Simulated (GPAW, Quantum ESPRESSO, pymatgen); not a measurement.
## MnSi (Brownleeite): relaxed cells against the measured structure

A determination of MnSi (Brownleeite) (doi:10.1017/S0885715600017504, 1991; from the Crystallography Open Database) has the symmetry P2_13 by its coordinates and, in the standard setting, a = 4.5559 Å; the temperature isn't stated. Of 2 other database entries left by a screen for date, conditions and known doubts (one for each paper, copies merged, outliers from papers on other subjects dropped), 2 agree within 0.3 % on the edges; their volumes differ by -0.5 to +0.1 %. An edge of 4.5598 Å at 298 K is reported in arxiv:cond-mat/0702460. The calculations give a static lattice, without the thermal and zero-point expansion that the measured cell holds, so a cell somewhat smaller than measured can be the better one. How near does each level of theory come, and at what cost?

Main program and level: Quantum ESPRESSO 7.5; plane-wave DFT, scalar-relativistic, without spin-orbit coupling; levels PBE, PBEsol, LDA, vdW-DF-cx, rVV10 and PBE-D3(BJ), program as each step says.

### 1. The structure

The structure is cubic, space group P2_13 (No. 198). The conventional cell has a = 4.556 Å, b = 4.556 Å, c = 4.556 Å, α = 90.00°, β = 90.00°, γ = 90.00°. Mn has 7 Si at 2.30 to 2.52 Å nearest. Nearest to Si lie 7 Mn at 2.30 to 2.52 Å. Farther neighbours are not listed.

### 2. PBE, the base run (Quantum ESPRESSO, GBRV 1.5 ultrasoft)

The work starts with PBE at the base settings of this series. The cutoff is 544 eV.

File pw.in:

```
&control
  calculation = 'vc-relax'
  pseudo_dir = './'
  outdir = './tmp'
  disk_io = 'none'
  tstress = .true.
  tprnfor = .true.
  forc_conv_thr = 3.89e-04
  etot_conv_thr = 1.0e-4
  nstep = 60
/
&system
  ibrav = 0
  nat = 8
  ntyp = 2
  ecutwfc = 40
  ecutrho = 240
  occupations = 'smearing'
  smearing = 'fd'
  degauss = 0.00367
  nspin = 2
  starting_magnetization(1) = 0.60
/
&electrons
  conv_thr = 4.0e-08
  mixing_beta = 0.4
  electron_maxstep = 120
/
&ions
/
&cell
  press_conv_thr = 0.15
/
ATOMIC_SPECIES
  Mn 54.938 mn_pbe_v1.5.uspp.F.UPF
  Si 28.085 si_pbe_v1.uspp.F.UPF
CELL_PARAMETERS angstrom
  4.55590000 0.00000000 0.00000000
  0.00000000 4.55590000 0.00000000
  0.00000000 0.00000000 4.55590000
ATOMIC_POSITIONS crystal
  Mn 0.13950000 0.13950000 0.13950000
  Mn 0.36050000 0.86050000 0.63950000
  Mn 0.63950000 0.36050000 0.86050000
  Mn 0.86050000 0.63950000 0.36050000
  Si 0.84740000 0.84740000 0.84740000
  Si 0.65260000 0.15260000 0.34740000
  Si 0.34740000 0.65260000 0.15260000
  Si 0.15260000 0.34740000 0.65260000
K_POINTS automatic
  7 7 7 0 0 0
```

On the command line:

```console
$ OMP_NUM_THREADS=1 mpirun -n 8 pw.x -nk 8 -in pw.in > pw.x.log
```

Log:

```text
Program PWSCF v.7.5 starts

     This program is part of the open-source Quantum ESPRESSO suite
     for quantum simulation of materials; please cite
         "P. Giannozzi et al., J. Phys.:Condens. Matter 21 395502 (2009);
         "P. Giannozzi et al., J. Phys.:Condens. Matter 29 465901 (2017);
         "P. Giannozzi et al., J. Chem. Phys. 152 154105 (2020);
          URL
     in publications or presentations arising from this work. More details at

     Parallel version (MPI & OpenMP), running on       8 processor cores
     Number of MPI processes:                 8
     Threads/MPI process:                     1

     MPI processes distributed on     1 nodes
     91919 MiB available memory on the printing compute node when the environment starts

     Current dimensions of program PWSCF are:
     Max number of different atomic species (ntypx) = 10
     Max number of k-points (npk) =  40000
     Max angular momentum in pseudopotentials (lmaxx) =  4
     Message from routine setup:
     using ibrav=0 with symmetry is DISCOURAGED, use correct ibrav instead

     K-points division:     npool     =       8
     Subspace diagonalization in iterative solution of the eigenvalue problem:
     a serial algorithm will be used

     G-vector sticks info
     --------------------
     sticks:   dense  smooth     PW     G-vecs:    dense   smooth      PW
     Sum        1425     949    277                40099    21879    3431

     Using Slab Decomposition

     bravais-lattice index     =            0
     lattice parameter (alat)  =       8.6094  a.u.
     unit-cell volume          =     638.1447 (a.u.)^3
     number of atoms/cell      =            8
     number of atomic types    =            2
     number of electrons       =        76.00
     number of Kohn-Sham states=           46
     kinetic-energy cutoff     =      40.0000  Ry
     charge density cutoff     =     240.0000  Ry
     scf convergence threshold =      4.0E-08
     mixing beta               =       0.4000
     number of iterations used =            8  plain     mixing
     energy convergence thresh.=      1.0E-04
     force convergence thresh. =      3.9E-04
     press convergence thresh. =      1.5E-01
     Exchange-correlation= SLA  PW   PBE  PBE
                           (   1   4   3   4   0   0   0)
     nstep                     =           60

     celldm(1)=   8.609403  celldm(2)=   0.000000  celldm(3)=   0.000000
     celldm(4)=   0.000000  celldm(5)=   0.000000  celldm(6)=   0.000000

     crystal axes: (cart. coord. in units of alat)
               a(1) = (   1.000000   0.000000   0.000000 )
               a(2) = (   0.000000   1.000000   0.000000 )
               a(3) = (   0.000000   0.000000   1.000000 )

     reciprocal axes: (cart. coord. in units 2 pi/alat)
               b(1) = (  1.000000  0.000000  0.000000 )
               b(2) = (  0.000000  1.000000  0.000000 )
               b(3) = (  0.000000  0.000000  1.000000 )

     PseudoPot. # 1 for Mn read from file:
     ./mn_pbe_v1.5.uspp.F.UPF
     Pseudo is Ultrasoft + core correction, Zval = 15.0
     Generated by new atomic code, or converted to UPF format
     Using radial grid of  859 points,  6 beta functions with:
                l(1) =   0
                l(2) =   0
                l(3) =   1
                l(4) =   1
                l(5) =   2
                l(6) =   2
     Q(r) pseudized with  8 coefficients,  rinner =    0.950   0.950   0.950
                                                       0.950   0.950

     PseudoPot. # 2 for Si read from file:
     ./si_pbe_v1.uspp.F.UPF
     Pseudo is Ultrasoft + core correction, Zval =  4.0
     Generated by new atomic code, or converted to UPF format
     Using radial grid of  899 points,  6 beta functions with:
                l(1) =   0
                l(2) =   0
                l(3) =   1
                l(4) =   1
[...]
Q(r) pseudized with  8 coefficients,  rinner =    0.900   0.900   0.900
                                                       0.900   0.900

     atomic species   valence    mass     pseudopotential
     Mn               15.00    54.93800     Mn( 1.00)
     Si                4.00    28.08500     Si( 1.00)

     Starting magnetic structure
     atomic species   magnetization
     Mn              0.600
     Si              0.000

     12 Sym. Ops. (no inversion) found ( 9 have fractional translation)

   Cartesian axes

     site n.     atom                  positions (alat units)
         1        Mn     tau(   1) = (   0.1395000   0.1395000   0.1395000  )
         2        Mn     tau(   2) = (   0.3605000   0.8605000   0.6395000  )
         3        Mn     tau(   3) = (   0.6395000   0.3605000   0.8605000  )
         4        Mn     tau(   4) = (   0.8605000   0.6395000   0.3605000  )
         5        Si     tau(   5) = (   0.8474000   0.8474000   0.8474000  )
         6        Si     tau(   6) = (   0.6526000   0.1526000   0.3474000  )
         7        Si     tau(   7) = (   0.3474000   0.6526000   0.1526000  )
         8        Si     tau(   8) = (   0.1526000   0.3474000   0.6526000  )

     number of k points=    24  Fermi-Dirac smearing, width (Ry)=  0.0037
     [... k-point list left out ...]

[...]
0.900   0.900

     atomic species   valence    mass     pseudopotential
     Mn               15.00    54.93800     Mn( 1.00)
     Si                4.00    28.08500     Si( 1.00)

     Starting magnetic structure
     atomic species   magnetization
     Mn              0.077
     Si             -0.024

     12 Sym. Ops. (no inversion) found ( 9 have fractional translation)

   Cartesian axes

     site n.     atom                  positions (alat units)
         1        Mn     tau(   1) = (   0.1353612   0.1353612   0.1353612  )
         2        Mn     tau(   2) = (   0.3604323   0.8562258   0.6311547  )
         3        Mn     tau(   3) = (   0.6311547   0.3604323   0.8562258  )
         4        Mn     tau(   4) = (   0.8562258   0.6311547   0.3604323  )
         5        Si     tau(   5) = (   0.8380854   0.8380854   0.8380854  )
         6        Si     tau(   6) = (   0.6492950   0.1535016   0.3422919  )
         7        Si     tau(   7) = (   0.3422919   0.6492950   0.1535016  )
         8        Si     tau(   8) = (   0.1535016   0.3422919   0.6492950  )

     number of k points=    24  Fermi-Dirac smearing, width (Ry)=  0.0037
     [... k-point list left out ...]

     Dense  grid:    39127 G-vectors     FFT dimensions: (  48,  48,  48)

     Smooth grid:    21247 G-vectors     FFT dimensions: (  36,  36,  36)

     Estimated max dynamical RAM per process >      81.20 MB

     Estimated total dynamical RAM >     515.87 MB

     Check: negative core charge=   -0.000027
     Generating pointlists ...

     Initial potential from superposition of free atoms

     starting charge      73.9970, renormalised to      76.0000
     Starting wfcs are   68 randomized atomic wfcs

[...]
per-process dynamical memory:    69.3 Mb

     Self-consistent Calculation

[...]
c_bands:  1 eigenvalues not converged
     c_bands:  3 eigenvalues not converged
[...]
total energy              =    -883.49084493 Ry
[...]
iteration # 14     ecut=    40.00 Ry     beta= 0.40
     Davidson diagonalization with overlap
     ethr =  1.61E-10,  avg # of iterations =  4.1

     total cpu time spent up to now is      136.4 secs

     total energy              =    -883.49084501 Ry
     estimated scf accuracy    <       0.00000010 Ry

     total magnetization       =     3.93 Bohr mag/cell
     absolute magnetization    =     4.58 Bohr mag/cell

     iteration # 15     ecut=    40.00 Ry     beta= 0.40
     Davidson diagonalization with overlap
     ethr =  1.34E-10,  avg # of iterations =  2.0

     total cpu time spent up to now is      137.6 secs

     total energy              =    -883.49084502 Ry
     estimated scf accuracy    <       0.00000002 Ry

     total magnetization       =     3.93 Bohr mag/cell
     absolute magnetization    =     4.58 Bohr mag/cell

     iteration # 16     ecut=    40.00 Ry     beta= 0.40
     Davidson diagonalization with overlap
     ethr =  2.38E-11,  avg # of iterations =  4.2

     total cpu time spent up to now is      139.1 secs

     total energy              =    -883.49084503 Ry
     estimated scf accuracy    <          7.3E-09 Ry

     total magnetization       =     3.93 Bohr mag/cell
     absolute magnetization    =     4.58 Bohr mag/cell

     iteration # 17     ecut=    40.00 Ry     beta= 0.40
     Davidson diagonalization with overlap
     ethr =  9.66E-12,  avg # of iterations =  1.9

     total cpu time spent up to now is      140.2 secs

     total energy              =    -883.49084503 Ry
     estimated scf accuracy    <          1.6E-09 Ry

     total magnetization       =     3.93 Bohr mag/cell
     absolute magnetization    =     4.58 Bohr mag/cell

     iteration # 18     ecut=    40.00 Ry     beta= 0.40
     Davidson diagonalization with overlap
     ethr =  2.16E-12,  avg # of iterations =  3.8

     Magnetic moment per site  (integrated on atomic sphere of radius R)
[...]
atom   4 (R=0.206)  charge= 12.9525  magn=  0.9964
     atom   5 (R=0.206)  charge=  1.7198  magn= -0.0409
     atom   6 (R=0.206)  charge=  1.7198  magn= -0.0409
     atom   7 (R=0.206)  charge=  1.7198  magn= -0.0409
     atom   8 (R=0.206)  charge=  1.7198  magn= -0.0409

     total cpu time spent up to now is      141.6 secs

     End of self-consistent calculation
     [... eigenvalues left out ...]
     the Fermi energy is    16.0023 ev

!    total energy              =    -883.49084503 Ry
     estimated scf accuracy    <          1.2E-11 Ry
     smearing contrib. (-TS)   =      -0.00281386 Ry
     internal energy E=F+TS    =    -883.48803116 Ry

     The total energy is F=E-TS. E is the sum of the following terms:
     one-electron contribution =    -455.33238843 Ry
     hartree contribution      =     269.98629403 Ry
     xc contribution           =    -124.24752336 Ry
     ewald contribution        =    -573.89441340 Ry

     total magnetization       =     3.93 Bohr mag/cell
     absolute magnetization    =     4.58 Bohr mag/cell

     convergence has been achieved in  18 iterations

     Forces acting on atoms (cartesian axes, Ry/au):

[...]
atom    4 type  1   force =    -0.00001404    0.00001404   -0.00001404
     atom    5 type  2   force =    -0.00001408   -0.00001408   -0.00001408
     atom    6 type  2   force =     0.00001408    0.00001408   -0.00001408
     atom    7 type  2   force =    -0.00001408    0.00001408    0.00001408
     atom    8 type  2   force =     0.00001408   -0.00001408    0.00001408

     Total force =     0.000069     Total SCF correction =     0.000001

     Computing stress (Cartesian axis) and pressure

          total   stress  (Ry/bohr**3)                   (kbar)     P=        0.14
   0.00000097   0.00000000   0.00000000            0.14        0.00        0.00
   0.00000000   0.00000097   0.00000000            0.00        0.14        0.00
   0.00000000   0.00000000   0.00000097            0.00        0.00        0.14

     Message from routine punch:
     Nothing written, as per user request (disk_io='none')

     [... timings left out ...]
=------------------------------------------------------------------------------=
   JOB DONE.
=------------------------------------------------------------------------------=
```

Run time: 2.4 min. Hardware: 8 MPI ranks of Arm Neoverse V2, shared host; peak memory 0.93 GiB; 19 min of CPU time.

Step by step:

| step | energy less that of the first step (eV) | largest force (eV/Å) | volume (Å³) |
| --- | --- | --- | --- |
| 1 | 0.0000 | 0.4096 | 94.56 |
| 2 | -0.0606 | 0.2092 | 91.86 |
| 3 | -0.0663 | 0.1397 | 91.93 |
| 4 | -0.0701 | 0.0632 | 91.99 |
| 5 | -0.0714 | 0.0008 | 92.21 |
| 6 | -0.0714 | 0.0006 | 92.20 |
| 7 | -0.0710 | 0.0006 | 92.20 |

| conventional cell, symmetrised | before | after | change |
| --- | --- | --- | --- |
| a (Å) | 4.556 | 4.518 | -0.8 % |
| b (Å) | 4.556 | 4.518 | -0.8 % |
| c (Å) | 4.556 | 4.518 | -0.8 % |
| volume (Å³/atom) | 11.82 | 11.52 | -2.5 % |

The atoms that moved most (Å, as changes of fractional coordinates times the final cell):

| atom | dx | dy | dz | length |
| --- | --- | --- | --- | --- |
| Mn1 | -0.014 | -0.014 | -0.014 | 0.023 |
| Mn2 | 0.014 | 0.014 | -0.014 | 0.023 |
| Mn3 | -0.014 | 0.014 | 0.014 | 0.023 |
| Mn4 | 0.014 | -0.014 | 0.014 | 0.023 |
| Si5 | -0.010 | -0.010 | -0.010 | 0.017 |
| Si6 | 0.010 | 0.010 | -0.010 | 0.017 |
| Si7 | -0.010 | 0.010 | 0.010 | 0.017 |
| Si8 | 0.010 | -0.010 | 0.010 | 0.017 |

The relaxed structure:

```cif
data_structure
_symmetry_space_group_name_H-M 'P 1'
_symmetry_Int_Tables_number 1
_cell_length_a 4.5176
_cell_length_b 4.5176
_cell_length_c 4.5176
_cell_angle_alpha 90.000
_cell_angle_beta 90.000
_cell_angle_gamma 90.000
_cell_volume 92.20
loop_
_atom_site_label
_atom_site_type_symbol
_atom_site_fract_x
_atom_site_fract_y
_atom_site_fract_z
_atom_site_occupancy
Mn1 Mn 0.13651 0.13651 0.13651 1
Mn2 Mn 0.36349 0.86349 0.63651 1
Mn3 Mn 0.63651 0.36349 0.86349 1
Mn4 Mn 0.86349 0.63651 0.36349 1
Si5 Si 0.84520 0.84520 0.84520 1
Si6 Si 0.65480 0.15480 0.34520 1
Si7 Si 0.34520 0.65480 0.15480 1
Si8 Si 0.15480 0.34520 0.65480 1
```

Quantum ESPRESSO ends a cell relaxation with one calculation on a basis chosen anew, whose energy isn't comparable with those of the walk. The program keeps the symmetry of the start, so no distortion to lower symmetry was tested.

Conventional cell: a = 4.5176 Å (-0.84 %); volume 11.525 Å³ an atom; total moment 3.93 μB a primitive cell.

PBE: volume error -2.5 %.

### 3. PBEsol

PBEsol was built with lattice constants of solids in mind.

pw.in, as its differences from that of step 2:

```diff
@@ -34,4 +34,4 @@
 ATOMIC_SPECIES
-  Mn 54.938 mn_pbe_v1.5.uspp.F.UPF
-  Si 28.085 si_pbe_v1.uspp.F.UPF
+  Mn 54.938 mn_pbesol_v1.5.uspp.F.UPF
+  Si 28.085 si_pbesol_v1.uspp.F.UPF
 CELL_PARAMETERS angstrom
```

Log:

```text
[banner, memory and clock lines left out]
Program PWSCF v.7.5 starts

          URL

     Message from routine setup:
     using ibrav=0 with symmetry is DISCOURAGED, use correct ibrav instead

     G-vector sticks info

     bravais-lattice index     =            0
     lattice parameter (alat)  =       8.6094  a.u.
     unit-cell volume          =     638.1447 (a.u.)^3
     number of atoms/cell      =            8
[...]
Computing stress (Cartesian axis) and pressure

          total   stress  (Ry/bohr**3)                   (kbar)     P=        0.42
[...]
0.00000000   0.00000284   0.00000000            0.00        0.42        0.00
   0.00000000   0.00000000   0.00000284            0.00        0.00        0.42

     Message from routine punch:
     Nothing written, as per user request (disk_io='none')

     [... timings left out ...]
[key lines of the parts left out:]
!    total energy              =    -882.88582275 Ry
total magnetization       =     3.68 Bohr mag/cell
the Fermi energy is    16.4397 ev
convergence has been achieved in  17 iterations
```

Run time: 2.3 min. Hardware: 8 MPI ranks; peak memory 0.93 GiB.

Conventional cell: a = 4.4709 Å (-1.87 %); volume 11.171 Å³ an atom; total moment 3.68 μB a primitive cell.

PBEsol: volume error -5.5 %, against -2.5 % for PBE; the edges move by 1.03 % at most.

### 4. LDA

LDA binds too strongly as a rule, so it should give a small cell.

pw.in, as its differences from that of step 3:

```diff
@@ -34,4 +34,4 @@
 ATOMIC_SPECIES
-  Mn 54.938 mn_pbesol_v1.5.uspp.F.UPF
-  Si 28.085 si_pbesol_v1.uspp.F.UPF
+  Mn 54.938 mn_lda_v1.5.uspp.F.UPF
+  Si 28.085 si_lda_v1.uspp.F.UPF
 CELL_PARAMETERS angstrom
```

Log:

```text
[banner, memory and clock lines left out]
Program PWSCF v.7.5 starts

          URL

     Message from routine setup:
     using ibrav=0 with symmetry is DISCOURAGED, use correct ibrav instead

     G-vector sticks info

     bravais-lattice index     =            0
     lattice parameter (alat)  =       8.6094  a.u.
     unit-cell volume          =     638.1447 (a.u.)^3
     number of atoms/cell      =            8
[...]
Computing stress (Cartesian axis) and pressure

          total   stress  (Ry/bohr**3)                   (kbar)     P=        0.93
[...]
0.00000000   0.00000632   0.00000000            0.00        0.93        0.00
   0.00000000   0.00000000   0.00000632            0.00        0.00        0.93

     Message from routine punch:
     Nothing written, as per user request (disk_io='none')

     [... timings left out ...]
[key lines of the parts left out:]
!    total energy              =    -883.63309353 Ry
total magnetization       =     2.30 Bohr mag/cell
the Fermi energy is    16.7472 ev
convergence has been achieved in  21 iterations
```

Wall time 2.5 min (8 MPI ranks); peak memory 0.85 GiB.

Conventional cell: a = 4.4267 Å (-2.84 %); volume 10.843 Å³ an atom; total moment 2.30 μB a primitive cell.

LDA: volume error -8.3 %, against -2.5 % for PBE; the edges move by 2.01 % at most. The moment changes too, from 3.93 to 2.30 μB, and moment and volume are coupled.

(Part 1 of 2 ends here.)

[Logs are printed without paths, hosts, clocks, repeated set-up lines and the standing remarks that a program may print on its own settings, such as how far it seeks lower states.]

[Hosts, paths, dates, database ids (printed as entryN), source tags and the programs' standing remarks are cut or masked in the printed files.]

[Quantum ESPRESSO's closing line is left out.]
